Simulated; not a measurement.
System: BaTiO3 (R3m), space group R3m.

Symmetry: R3m, No. 160, trigonal system. The conventional cell has a = 5.576 Å, b = 5.576 Å, c = 6.841 Å, α = 90.00°, β = 90.00°, γ = 120.00°. Nearest to Ba lie 12 O at 2.74 to 2.84 Å. Ti has 6 O at 1.89 to 2.06 Å nearest. O has 2 Ti at 1.89 to 2.06 Å and 4 Ba at 2.74 to 2.84 Å nearest. Farther neighbours and most contacts between anions are not listed.

```xyz
5
Lattice="2.7879 1.6096 2.2805 -2.7879 1.6096 2.2805 0.0000 -3.2192 2.2805" Properties=species:S:1:pos:R:3 pbc="T T T"
Ba    0.0000    0.0000   -0.0065
Ti    0.0000    0.0000    3.3538
O     0.0000    1.5959    2.3487
O    -1.3821   -0.7980    2.3487
O     1.3821   -0.7980    2.3487
```

Computed with an electronic-structure code: DFT LDA, scalar-relativistic, plane waves, PAW. Run with cutoff 420 eV, 6×6×6 k-mesh, fixed occupations. Spin-orbit coupling is left out, which can matter for the heavy elements here.

What does the calculation give for the static dielectric tensor (ions relaxed, fixed cell)?

With one main axis (trigonal system), two principal values must be equal and the third, along that axis, is free. Polar modes add to the electronic screening, so the static value lies above ε∞ (6.24 on average), here by 79.39. The principal values of the static dielectric tensor (ions relaxed, fixed cell) are 51.2, 102.9 and 102.9.

Static dielectric tensor (ions relaxed, fixed cell):

```
102.9   0.0   0.0
  0.0 102.9   0.0
  0.0   0.0  51.2
```

Measured cost: 7.9 min on 4 threads of Arm Neoverse N1, shared host (DFPT phonons and Raman tensors, LDA, BaTiO3, 5 atoms, k-mesh 6×6×6, cutoff 420 eV).

[Logs are printed without paths, hosts, clocks, repeated set-up lines and the standing remarks that a program may print on its own settings, such as how far it seeks lower states.]

[Hosts, paths, dates, database ids (printed as entryN), source tags and the programs' standing remarks are cut or masked in the printed files.]
